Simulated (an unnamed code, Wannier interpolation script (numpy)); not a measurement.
# MnHg: Hall response at cheaper and tighter settings, part 2 of 2

Cheaper and tighter settings are run for MnHg. Which results move, and what do they cost?

unnamed code; PBE, plane waves, spinors with spin–orbit coupling; Wannier interpolation.

So far. Step 5 (SCF on spinors, the unnamed code): The run ends ferromagnetic, in the typed pattern. Step 5 (SCF on spinors, the unnamed code): Against the run before, the free energy moves by -261 meV an atom.

## 7. Interpolation on dense meshes

Level of this step: Wannier interpolation of PBE plane-wave DFT on spinors with spin-orbit coupling, norm-conserving fully relativistic potentials; rigid bands, intrinsic parts; majority spin along the axis (Wannier interpolation script (numpy)).

The script again builds its own model from the overlaps and sums it.

berry.in reads:

```
seed = w
model = projections
fermi_energy = 16.37080
temperature = 300
threads = 2
electrons = 19
moments = 0.000 0.000 3.658  -0.000 0.000 0.021
meshes = 16 16 16  36 36 36  56 56 56
reduce_mesh = true
outer_window = 6.48 52.15
frozen_window = 6.48 19.37
subspace_iterations = 15
spread_steps = 150
start = atomic
l_leaves_out = 2 5  # p shells of the metals
broadening = 0.2
plane = -0.0 -0.5 -0.5  0 1 0  0 0 1
plane_points = 61
node_window = 0.2
node_mesh = 14
tight_binding_limit = true
bands_file = bands.tsv
path = 0 0 0  0 0.5 0  0.5 0.5 0  0 0 0  0.5 0.5 0.5  0 0.5 0
check_window = 1.5
```

Command:

```sh
python berry.py berry.in
```

Numbers of over 12 decimals in the logs are rounded to 6 here.

Output:

```text
Wannier interpolation of Berry-phase quantities

 bands 92, functions 36, k-points 64 (4 4 4), neighbours 6
 states in the outer window: 65 to 75; frozen: 22 to 26
 subspace: Omega_I = 25.6469 A^2 after 15 iterations; least singular value of the projections 1.20e-01; spread descent 150 steps; share on the trial orbitals 0.9876
 total spread 31.7388 A^2
   n      centre (A)                     spread (A^2)
   1    1.6672    0.9866    1.6588     1.0005
   2    1.6571    2.3802    1.6577     1.0442
   3    1.6601    1.6562    0.9868     1.0074
   4    1.6579    1.6576    0.9336     1.0440
   5    0.9853    1.6475    1.6553     1.0013
   6    0.9341    1.6572    1.6572     1.0440
[...]
sums are averaged over 16 operations of the point group (8 with time reversal)
 Fermi level of the model for 19 electrons at 300 K: 16.3023 eV (-69 meV from the typed one)

 bands on the path within 1.5 eV of the Fermi level: miss against the run's own, r.m.s. 20.9 meV, largest 139 meV (678 levels)
 model ready after 19 s

 anomalous Hall conductivity at the Fermi level (S/cm)
   mesh            T = 0: yz          zx          xy    |  T: yz          zx          xy       seconds   points summed
   16   16   16          0.0         0.0       -47.9  |         0.0         0.0       -46.8       5.7      4096
   36   36   36          0.0         0.0       157.4  |         0.0         0.0        58.9       6.7      4800
   56   56   56          0.0         0.0         1.4  |         0.0         0.0        14.1      26.9     18432
 mesh 16 16 16: spin Hall z:xy x:yz y:zx      63.5      31.9     -96.6; orbital     982.6     946.4     997.4; Nernst   0.000   0.000  -0.123
 mesh 36 36 36: spin Hall z:xy x:yz y:zx     124.5     -23.8     -79.1; orbital     993.2     973.3    1017.4; Nernst   0.000   0.000   0.134
 mesh 56 56 56: spin Hall z:xy x:yz y:zx     102.9      -6.7     -76.3; orbital     998.3     972.9    1018.2; Nernst   0.000   0.000  -0.215
 without the off-diagonal position elements, mesh 36 36 36, at T:         0.0         0.0        69.6
 largest part removed by the averaging on the shifted mesh 16 16 16 (noise of model and mesh): ahc 5, shc 77, ohc 29

 at the Fermi level, T = 300 K: states below 19.002, density of states 1.210 /eV a cell
 anomalous Nernst conductivity yz zx xy (A/(m K)):     0.000     0.000    -0.215
 plasma energies xx yy zz (eV):    6.043    6.043    5.863
 spin moment of the model (muB):    0.000    0.000    4.031
 orbital moment about the atoms (muB):   0.0000   0.0000   0.0113
 spin Hall conductivity ((hbar/e) S/cm); rows current, columns field
   x         0.0        0.0        0.0
             0.0        0.0       -6.7
             0.0       76.3        0.0
   y         0.0        0.0        6.7
             0.0        0.0        0.0
           -76.3        0.0        0.0
   z         0.0      102.9        0.0
          -102.9        0.0        0.0
             0.0        0.0        0.0
 orbital (atom-centred) Hall conductivity ((hbar/e) S/cm); rows current, columns field
   x         0.0        0.0        0.0
             0.0        0.0      972.9
             0.0    -1018.2        0.0
   y         0.0        0.0     -972.9
             0.0        0.0        0.0
          1018.2        0.0        0.0
   z         0.0      998.3        0.0
          -998.3        0.0        0.0
             0.0        0.0        0.0
[...]
curvature map on 61 x 61 points: largest |Omega| x y z (A^2)        2.7       30.9       17.9

 touching points of neighbouring bands within 0.2 eV: 16 found (4 s; the search isn't exhaustive)
    k (fractional)              lower band  E-EF (eV)  Chern number
  -0.2666   0.0665   0.0000       19       0.197 line or unresolved
  -0.0330  -0.2638   0.0000       19       0.194 line or unresolved
  -0.2637  -0.0210   0.0000       19       0.192 line or unresolved
  -0.2644   0.0430   0.0000       19       0.195 line or unresolved
  -0.0127  -0.2632   0.0000       19       0.192 line or unresolved
   0.0000   0.0000  -0.2611       19       0.193       -1
   0.2909   0.1668   0.0000       19       0.163 line or unresolved
   0.1928   0.3005   0.0000       19       0.113 line or unresolved
  -0.2846  -0.1483   0.0000       19       0.184 line or unresolved
   0.2640   0.0274   0.0000       19       0.193 line or unresolved
  -0.0488  -0.2649   0.0000       19       0.195 line or unresolved
   0.3154   0.2220   0.0000       19       0.017 line or unresolved
   0.1873   0.2980   0.0000       19       0.127 line or unresolved
   0.0000   0.0000   0.2611       19       0.193       +1
  -0.3324   0.2519   0.0000       19      -0.121 line or unresolved
   0.1887  -0.2995   0.0000       19       0.121 line or unresolved

 done after 71 s
```

Run time: 71 s. Hardware: 2 threads of Arm Neoverse V1, shared host; peak memory 0.33 GiB; 2 min of CPU time.

Counting electrons on the dense mesh moves the Fermi energy by -69 meV from the typed one; the mesh and smearing of the self-consistent run and the miss of the model all enter. All sums of the script use the moved value.

The model follows the run's bands within 1.5 eV of the Fermi energy to 21 meV r.m.s. and 139 meV at worst, inside the 50 and 400 meV that were set as limits.

On the meshes from coarse to fine the Hall conductivity along the spin axis at 300 K reads -47, 59 and 14 S/cm. The value is small, and the last step changes it by about 45.

On the meshes from coarse to fine the spin Hall component z:xy at 300 K reads 64, 124 and 103 (hbar/e) S/cm. The last step changes it by about 21 %, so the sum is not converged.

## 8. The state with spin–orbit coupling, the unnamed code

The chain is run anew with the cutoff, the self-consistent mesh, the Wannier mesh and the top of the frozen window raised together, so their effects aren't told apart.

Starting order: parallel moments, majority spin along (0.00, 0.00, 1.00).

input.yaml reads:

```yaml
crystal:
  lattice:
    - [3.315, 0.0, 0.0]
    - [0.0, 3.315, 0.0]
    - [0.0, 0.0, 3.315]
  atoms:
    - { symbol: Mn, position: [0.5, 0.5, 0.5], spin: 3.5, spin_axis: [0.0, 0.0, 1.0] }
    - { symbol: Hg, position: [0.0, 0.0, 0.0] }
kpoints:
  mp_grid: { grid: [8, 8, 8] }
  band_path:
    path:
      - [0.0, 0.0, 0.0]
      - [0.0, 0.5, 0.0]
      - [0.5, 0.5, 0.0]
      - [0.0, 0.0, 0.0]
      - [0.5, 0.5, 0.5]
      - [0.0, 0.5, 0.0]
    npoints: 15
scf:
  occupations: { method: fermi_dirac, width: 0.05 }
  n_extra_bands: 19
  max_iter: 120
hamiltonian:
  xc: pbe
  pseudopotentials: { kind: nc_fr }
magnetization:
  noncollinear: true
  spin_orbit: true
basis:
  ecutwfc: 1310.0
output:
  write_bands: true
  eigenvalues: true
checkpoint:
  write: ck
```

Command:

```sh
dft run input.yaml --threads 2 --pin off --max-ram 5120MiB --backend cpu --events-out ev --progress --plain --runs-dir out
```

Output:

```text
[...]
Crystal: 2 atoms, lattice volume = 36.429 Å³
Basis set: ecut = 1310 eV, 3887 PW (Γ)
Bands: 54, of which v1, the nominal top of the filled ones, is band 35 counted from 1 (34 counted from 0)
Symmetry: 8 space group operations + 8 with time reversal
[...]
k-points: 75 of 512 (time reversal used)
Projection manifold: j_resolved (fully-relativistic pseudo-atomic orbitals)
[...]
k-point 0: bands = [... 31 lower, 14.0730, 14.1155, 16.7037, 16.7074, 17.8040, 17.8374, 17.8754, 20.2050, ... 15 higher]
  k-point 1: bands = [... 31 lower, 13.9912, 14.0404, 16.6025, 16.6520, 17.5250, 17.6538, 17.8075, 19.2659, ... 15 higher]
  k-point 2: bands = [... 31 lower, 13.7262, 13.9608, 15.7034, 16.5155, 16.7142, 17.1987, 17.2456, 17.7353, ... 15 higher]
  k-point 74: bands = [... 31 lower, 14.4518, 14.6790, 14.9178, 16.6147, 16.7544, 18.3119, 18.3158, 19.7520, ... 15 higher]
[key lines of the parts left out:]
SCF converged after 11 iterations
Magnetization: |M| = 3.9432 μB,  M = (+0.0000, -0.0000, +3.9432) μB
Free energy (F): -7503.513159 eV
Fermi energy:    16.292874 eV
```

Wall time 2.4 min (2 threads); peak memory 1.2 GiB.

Read from the output:

```
Fermi energy  : 16.29 eV
magnetization : 3.943 μB
```

The run ends ferromagnetic, in the typed pattern.

Against the run before, the free energy moves by -51 meV an atom.

## 9. Wannier functions

The Wannier step is made anew for this run.

Trial orbitals: Mn 4s, Mn 4p, Mn 3d, Hg 6s, Hg 6p and Hg 5d (36 spinor functions). The windows are counted from the Fermi energy of the run before: outer to 35.9 eV above it, frozen to 4.0 eV.

input.yaml, the sections that differ from step 8:

```yaml
kpoints:
  mp_grid: { grid: [8, 8, 8] }
checkpoint:
  read: ck
  post_process_only: true
output:
  wannier:
    kmesh: [5, 5, 5]
    projections:
      - { species: Mn, l: s, shell: 4 }
      - { species: Mn, l: p, shell: 4 }
      - { species: Mn, l: d, shell: 3 }
      - { species: Hg, l: s, shell: 6 }
      - { species: Hg, l: p, shell: 6 }
      - { species: Hg, l: d, shell: 5 }
    seedname: w
    disentanglement:
      window: [6.5, 52.23]
      frozen_window: [6.5, 20.29]
      conv_tol: 1.0e-07
      mix: 1.0
    minimise: true
    conv_tol: 1.0e-05
    max_iter: 1500
    write_tb: true
    ahc: { kmesh: [15, 15, 15], sigma_tolerance_s_per_cm: 50.0 }
# crystal, scf, hamiltonian, magnetization, basis: as in step 8
```

Output:

```text
Mn: the file doesn't list 4p, so it is added from the neutral free atom
Hg: the file doesn't list 6p, so it is added from the neutral free atom
[...]
Crystal: 2 atoms, lattice volume = 36.429 Å³
Basis set: ecut = 1310 eV, 3887 PW (Γ)
Bands: 54, of which v1, the nominal top of the filled ones, is band 35 counted from 1 (34 counted from 0)
Symmetry: 8 space group operations + 8 with time reversal
[...]
k-point 0: bands = [... 31 lower, 14.0730, 14.1155, 16.7037, 16.7074, 17.8040, 17.8374, 17.8754, 20.2050, ... 15 higher]
  k-point 1: bands = [... 31 lower, 13.9912, 14.0404, 16.6025, 16.6520, 17.5250, 17.6538, 17.8075, 19.2659, ... 15 higher]
  k-point 2: bands = [... 31 lower, 13.7262, 13.9608, 15.7034, 16.5155, 16.7142, 17.1987, 17.2456, 17.7353, ... 15 higher]
  k-point 74: bands = [... 31 lower, 14.4518, 14.6790, 14.9178, 16.6147, 16.7544, 18.3119, 18.3158, 19.7520, ... 15 higher]
[...]
[key lines of the parts left out:]
Magnetization: |M| = 3.9432 μB,  M = (+0.0000, -0.0000, +3.9432) μB
Free energy (F): -7503.513159 eV
Fermi energy:    16.292874 eV
```

Elapsed: 5.5 min, on 2 threads; peak memory 2.5 GiB; 11 min of CPU time.

This step gave:

```yaml
gauge_invariant_spread: 26.73 Å²
total_spread: 33.09 Å²
line_searches_of_the_spread: 32
subspace_iterations: 50
mean_miss_of_frozen_states_between_mesh_points: 0.007247 eV
```

The run warns that some states missed the solver's threshold; the test on the path below shows whether that reached the model.

## 10. Sums over the zone

The script again builds its own model from the overlaps and sums it.

berry.in reads:

```
seed = w
model = projections
fermi_energy = 16.29287
temperature = 300
threads = 2
electrons = 19
moments = -0.000 -0.000 3.617  0.000 0.000 0.005
meshes = 15 15 15  35 35 35  55 55 55
reduce_mesh = true
outer_window = 6.5 51.56
frozen_window = 6.5 20.29
subspace_iterations = 15
spread_steps = 150
start = atomic
l_leaves_out = 2 5  # p shells of the metals
broadening = 0.1
plane = -0.0 -0.5 -0.5  0 1 0  0 0 1
plane_points = 61
node_window = 0.2
node_mesh = 14
tight_binding_limit = true
bands_file = bands.tsv
path = 0 0 0  0 0.5 0  0.5 0.5 0  0 0 0  0.5 0.5 0.5  0 0.5 0
check_window = 1.5
```

Command:

```sh
python berry.py berry.in
```

Output:

```text
Wannier interpolation of Berry-phase quantities

 bands 88, functions 36, k-points 125 (5 5 5), neighbours 6
 states in the outer window: 64 to 71; frozen: 24 to 26
 subspace: Omega_I = 26.6552 A^2 after 15 iterations; least singular value of the projections 1.20e-01; spread descent 47 steps; share on the trial orbitals 0.9898
 total spread 43.5846 A^2
   n      centre (A)                     spread (A^2)
   1    1.6575    1.6575    1.6575     1.6697
   2    1.6575    1.6575    1.6575     1.6212
   3    1.6575    1.6575    1.6575     1.9370
   4    1.6575    1.6575    1.6575     2.0379
   5    1.6575    1.6575    1.6575     1.9385
   6    1.6575    1.6575    1.6575     2.0381
[...]
sums are averaged over 16 operations of the point group (8 with time reversal)
 Fermi level of the model for 19 electrons at 300 K: 16.3057 eV (+13 meV from the typed one)

 bands on the path within 1.5 eV of the Fermi level: miss against the run's own, r.m.s. 21.9 meV, largest 114 meV (680 levels)
 model ready after 18 s

 anomalous Hall conductivity at the Fermi level (S/cm)
   mesh            T = 0: yz          zx          xy    |  T: yz          zx          xy       seconds   points summed
   15   15   15          0.0         0.0      -134.7  |         0.0         0.0      -100.2       5.2      3375
   35   35   35          0.0         0.0       -96.6  |         0.0         0.0       -22.0       7.3      5000
   55   55   55          0.0         0.0       -48.3  |         0.0         0.0       -39.1      22.5     15750
 mesh 15 15 15: spin Hall z:xy x:yz y:zx     113.8     -19.0    -101.4; orbital    1018.1    1014.3    1000.7; Nernst   0.000   0.000  -1.052
 mesh 35 35 35: spin Hall z:xy x:yz y:zx     104.3     -21.7     -84.5; orbital    1028.5     984.6    1035.5; Nernst   0.000   0.000  -0.590
 mesh 55 55 55: spin Hall z:xy x:yz y:zx     105.9     -25.4     -81.7; orbital    1024.4     978.3    1029.8; Nernst   0.000   0.000  -0.102
 without the off-diagonal position elements, mesh 35 35 35, at T:         0.0         0.0       -10.0
 largest part removed by the averaging on the shifted mesh 15 15 15 (noise of model and mesh): ahc 28, shc 159, ohc 104

 at the Fermi level, T = 300 K: states below 18.999, density of states 1.202 /eV a cell
 anomalous Nernst conductivity yz zx xy (A/(m K)):     0.000     0.000    -0.102
 plasma energies xx yy zz (eV):    5.800    5.800    5.692
 spin moment of the model (muB):    0.000    0.000    3.990
 orbital moment about the atoms (muB):   0.0000   0.0000   0.0094
 spin Hall conductivity ((hbar/e) S/cm); rows current, columns field
   x         0.0        0.0        0.0
             0.0        0.0      -25.4
             0.0       81.7        0.0
   y         0.0        0.0       25.4
             0.0        0.0        0.0
           -81.7        0.0        0.0
   z         0.0      105.9        0.0
          -105.9        0.0        0.0
             0.0        0.0        0.0
 orbital (atom-centred) Hall conductivity ((hbar/e) S/cm); rows current, columns field
   x         0.0        0.0        0.0
             0.0        0.0      978.3
             0.0    -1029.8        0.0
   y         0.0        0.0     -978.3
             0.0        0.0        0.0
          1029.8        0.0        0.0
   z         0.0     1024.4        0.0
         -1024.4        0.0        0.0
             0.0        0.0        0.0
[...]
curvature map on 61 x 61 points: largest |Omega| x y z (A^2)        0.0       25.8       15.4

 touching points of neighbouring bands within 0.2 eV: 20 found (6 s; the search isn't exhaustive)
    k (fractional)              lower band  E-EF (eV)  Chern number
  -0.2696   0.0738   0.0000       19       0.197 line or unresolved
   0.0738  -0.2696   0.0000       19       0.197 line or unresolved
   0.2930   0.1612   0.0000       19       0.160 line or unresolved
   0.1612   0.2930   0.0000       19       0.160 line or unresolved
   0.1647   0.2944   0.0000       19       0.154 line or unresolved
   0.2944   0.1647   0.0000       19       0.154 line or unresolved
  -0.2667  -0.0518   0.0000       19       0.194 line or unresolved
  -0.0518  -0.2667   0.0000       19       0.194 line or unresolved
  -0.2747  -0.1008   0.0000       19       0.198 line or unresolved
  -0.1008  -0.2747   0.0000       19       0.198 line or unresolved
   0.0000   0.0000  -0.2616       19       0.195       -1
  -0.0704   0.2691   0.0000       19       0.196 line or unresolved
   0.2691  -0.0704   0.0000       19       0.196 line or unresolved
   0.2754   0.1043   0.0000       19       0.198 line or unresolved
   0.1043   0.2754   0.0000       19       0.198 line or unresolved
  -0.0529   0.2668   0.0000       19       0.194 line or unresolved
   0.2668  -0.0529   0.0000       19       0.194 line or unresolved
   0.0000   0.0000   0.2616       19       0.195       +1
   0.0694   0.2689   0.0000       19       0.196 line or unresolved
   0.2689   0.0694   0.0000       19       0.196 line or unresolved

 done after 73 s
```

It took 74 s on 2 threads; peak memory 0.58 GiB.

The model follows the run's bands within 1.5 eV of the Fermi energy to 22 meV r.m.s. and 114 meV at worst, inside the 50 and 400 meV that were set as limits.

On the meshes from coarse to fine the Hall conductivity along the spin axis at 300 K reads -100, -22 and -39 S/cm. The last step changes it by about 44 %, so the sum is not converged.

On the meshes from coarse to fine the spin Hall component z:xy at 300 K reads 114, 104 and 106 (hbar/e) S/cm. The last step changes it by about 2 %, so at the Fermi energy the sum has settled for this model.

## 11. Side by side

| run | Hall conductivity along the spin axis (S/cm) | spin Hall conductivity ((hbar/e) S/cm) | miss along the path near the Fermi energy, r.m.s. (eV) | core-minutes |
| --- | --- | --- | --- | --- |
| 910 eV, SCF 5×5×5, Wannier 4×4×4 | 30 | 115 | 0.0225 | 10 |
| 1040 eV, SCF 6×6×6, Wannier 4×4×4 | 14 | 103 | 0.0209 | 13 |
| 1310 eV, SCF 8×8×8, Wannier 5×5×5 | -39 | 106 | 0.0219 | 18 |

The runs together. Table of anomalous Hall conductivity by shift of the Fermi energy, zero at the neutral filling:

| shift of the Fermi energy (eV) | 910 eV, SCF 5×5×5, Wannier 4×4×4 (S/cm) | 1040 eV, SCF 6×6×6, Wannier 4×4×4 (S/cm) | 1310 eV, SCF 8×8×8, Wannier 5×5×5 (S/cm) |
| --- | --- | --- | --- |
| -1.50 | -148 | -150 | -139 |
| -1.40 | -155 | -153 | -137 |
| -1.30 | -202 | -199 | -153 |
| -1.20 | -211 | -219 | -138 |
| -1.10 | -266 | -246 | -207 |
| -1.00 | -289 | -288 | -218 |
| -0.90 | -342 | -381 | -297 |
| -0.80 | -352 | -361 | -382 |
| -0.65 | -253 | -284 | -352 |
| -0.55 | -198 | -228 | -275 |
| -0.45 | -207 | -223 | -267 |
| -0.35 | -159 | -179 | -203 |
| -0.25 | -75.4 | -98.7 | -129 |
| -0.15 | -17.4 | -38.6 | -81.4 |
| -0.05 | 21.4 | -0.1 | -47.5 |
| 0.00 | 30.5 | 14.1 | -39.1 |
| 0.05 | 31.3 | 21.8 | -28.6 |
| 0.15 | 19.1 | 16.2 | -21.4 |
| 0.25 | -49.2 | -105 | -68.2 |
| 0.35 | -116 | -128 | -133 |
| 0.45 | -176 | -195 | -273 |
| 0.55 | -343 | -326 | -390 |
| 0.65 | -550 | -430 | -435 |
| 0.80 | 109 | 256 | 138 |
| 0.90 | 406 | 438 | 292 |
| 1.00 | -89.9 | -170 | -82.1 |
| 1.10 | -1841 | 206 | 48.1 |
| 1.20 | -162 | 61.6 | -123 |
| 1.30 | -269 | -539 | -453 |
| 1.40 | -372 | 284 | 325 |
| 1.50 | 238 | 329 | 229 |

## 12. Summary of results

| Property | Result |
| --- | --- |
| Hall conductivity along the spin axis, 910 eV, SCF 5×5×5, Wannier 4×4×4 | 30 S/cm, in doubt |
| Hall conductivity along the spin axis, 1040 eV, SCF 6×6×6, Wannier 4×4×4 | 14 S/cm, in doubt |
| Hall conductivity along the spin axis, 1310 eV, SCF 8×8×8, Wannier 5×5×5 | -39 S/cm, in doubt |

From the first to the last of the runs compared the Hall conductivity along the spin axis goes from 30 to -39 S/cm, at 1.8 times the cost; the last two still differ by 53, so even the tightest is not shown to be converged. In doubt for 910 eV, SCF 5×5×5, Wannier 4×4×4: the Hall value (not converged in the mesh). In doubt for 1040 eV, SCF 6×6×6, Wannier 4×4×4: the Hall value (not converged in the mesh) and the spin Hall value (not converged in the mesh; on the coarsest mesh the averaging over the point group removed a part that isn't small against it). In doubt for 1310 eV, SCF 8×8×8, Wannier 5×5×5: the Hall value (not converged in the mesh; on the coarsest mesh the averaging over the point group removed a part that isn't small against it) and the spin Hall value (on the coarsest mesh the averaging over the point group removed a part that isn't small against it). The spin Hall value goes 115 → 103? → 106? (? marks a value in doubt). The net moment goes 4.05 → 4.03 → 3.94 μB, and the miss along the path 23 → 21 → 22 meV. Only the intrinsic part is computed; wherever there are carriers, scattering adds side-jump and skew parts of either sign. The typed magnetic state was kept; it was not shown to be the lowest, and a real sample may order otherwise.

[Logs and program files are shortened in this print: banners, set-up blocks, solver, clock and traceback lines can be left out without a mark of their own.]

[Logs are printed without paths, hosts, clocks, repeated set-up lines and the standing remarks that a program may print on its own settings, such as how far it seeks lower states.]

[Hosts, paths, dates, database ids (printed as entryN), source tags and the programs' standing remarks are cut or masked in the printed files.]

[Where a cell is said to come from a database of computed structures, the database is the Materials Project.]

[Lattice constants of own cells that a recipe calls measured were typed without a cited source.]
